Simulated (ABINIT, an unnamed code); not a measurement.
MgO (Fm-3m), treated twice.

```xyz
2
Lattice="0.0000 2.0970 2.0970 2.0970 0.0000 2.0970 2.0970 2.0970 0.0000" Properties=species:S:1:pos:R:3 pbc="T T T"
Mg    0.0000    0.0000    0.0000
O     2.0970    2.0970    2.0970
```

The cell and positions are those that the Materials Project relaxed with its own functionals (PBE, PBE+U or r2SCAN), kept fixed.

The first (ABINIT, G0W0 on PBE, norm-conserving files, 8×8×8 mesh, 144 bands, screening to 283 eV, Godby-Needs plasmon pole) moved the gap on the mesh from 4.89 eV to 7.25 eV.

Q: What gap does the second give (ABINIT, G0W0 on PBE, norm-conserving files, 8×8×8 mesh, 144 bands, screening to 283 eV, contour deformation)?

7.21 eV, that is −0.03 eV from the first. These two treatments agree here; that need not hold for other pole counts or grids.

In the G0W0 run levels were corrected at 1 k point alone, so a gap called «on the mesh» is the least over those, and an edge elsewhere would be missed.

Wall times in the study that this comes from, which may hold more runs than are used here (ABINIT, PBE, MgO, 2 atoms, k-mesh 8×8×8, cutoff 38 Ha), all on 4 MPI ranks of Arm Neoverse V1, shared host:

| run | bands | screening cutoff | frequencies | wall time |
| --- | --- | --- | --- | --- |
| SCF | – | – | – | 4.7 s |
| states at fixed density | 351 | – | – | 22 s |
| screening | 144 | 10.4 Ha | plasmon pole | 8.9 min |
| G0W0 self-energy | 144 | 10.4 Ha | plasmon pole | 15 s |
| screening | 144 | 10.4 Ha | – | 16 min |
| G0W0 self-energy | 144 | 10.4 Ha | contour deformation | 9.5 s |

Each time is that of one step. Some steps read the files of earlier runs, which need not all be listed here.

[Paths, hosts, dates, memory and timing lines, banners, echoed tables and standing remarks are left out of the program output.]

[Logs are printed without paths, hosts, clocks, repeated set-up lines and the standing remarks that a program may print on its own settings, such as how far it seeks lower states.]

[Runs of the session that timed out or met a known fault of the program may be left out.]

[Hosts, paths, dates, database ids (printed as entryN), source tags and the programs' standing remarks are cut or masked in the printed files.]

[G0W0 gaps are taken among the corrected bands and points alone; a level outside them can change the order at an edge.]

[Where the unnamed code stands beside ABINIT at settings called matched, ABINIT's density can come from a denser mesh and the files from another edition; pairs whose starting gaps differed by over 0.03 eV were left out, so agreement reads better than it is.]
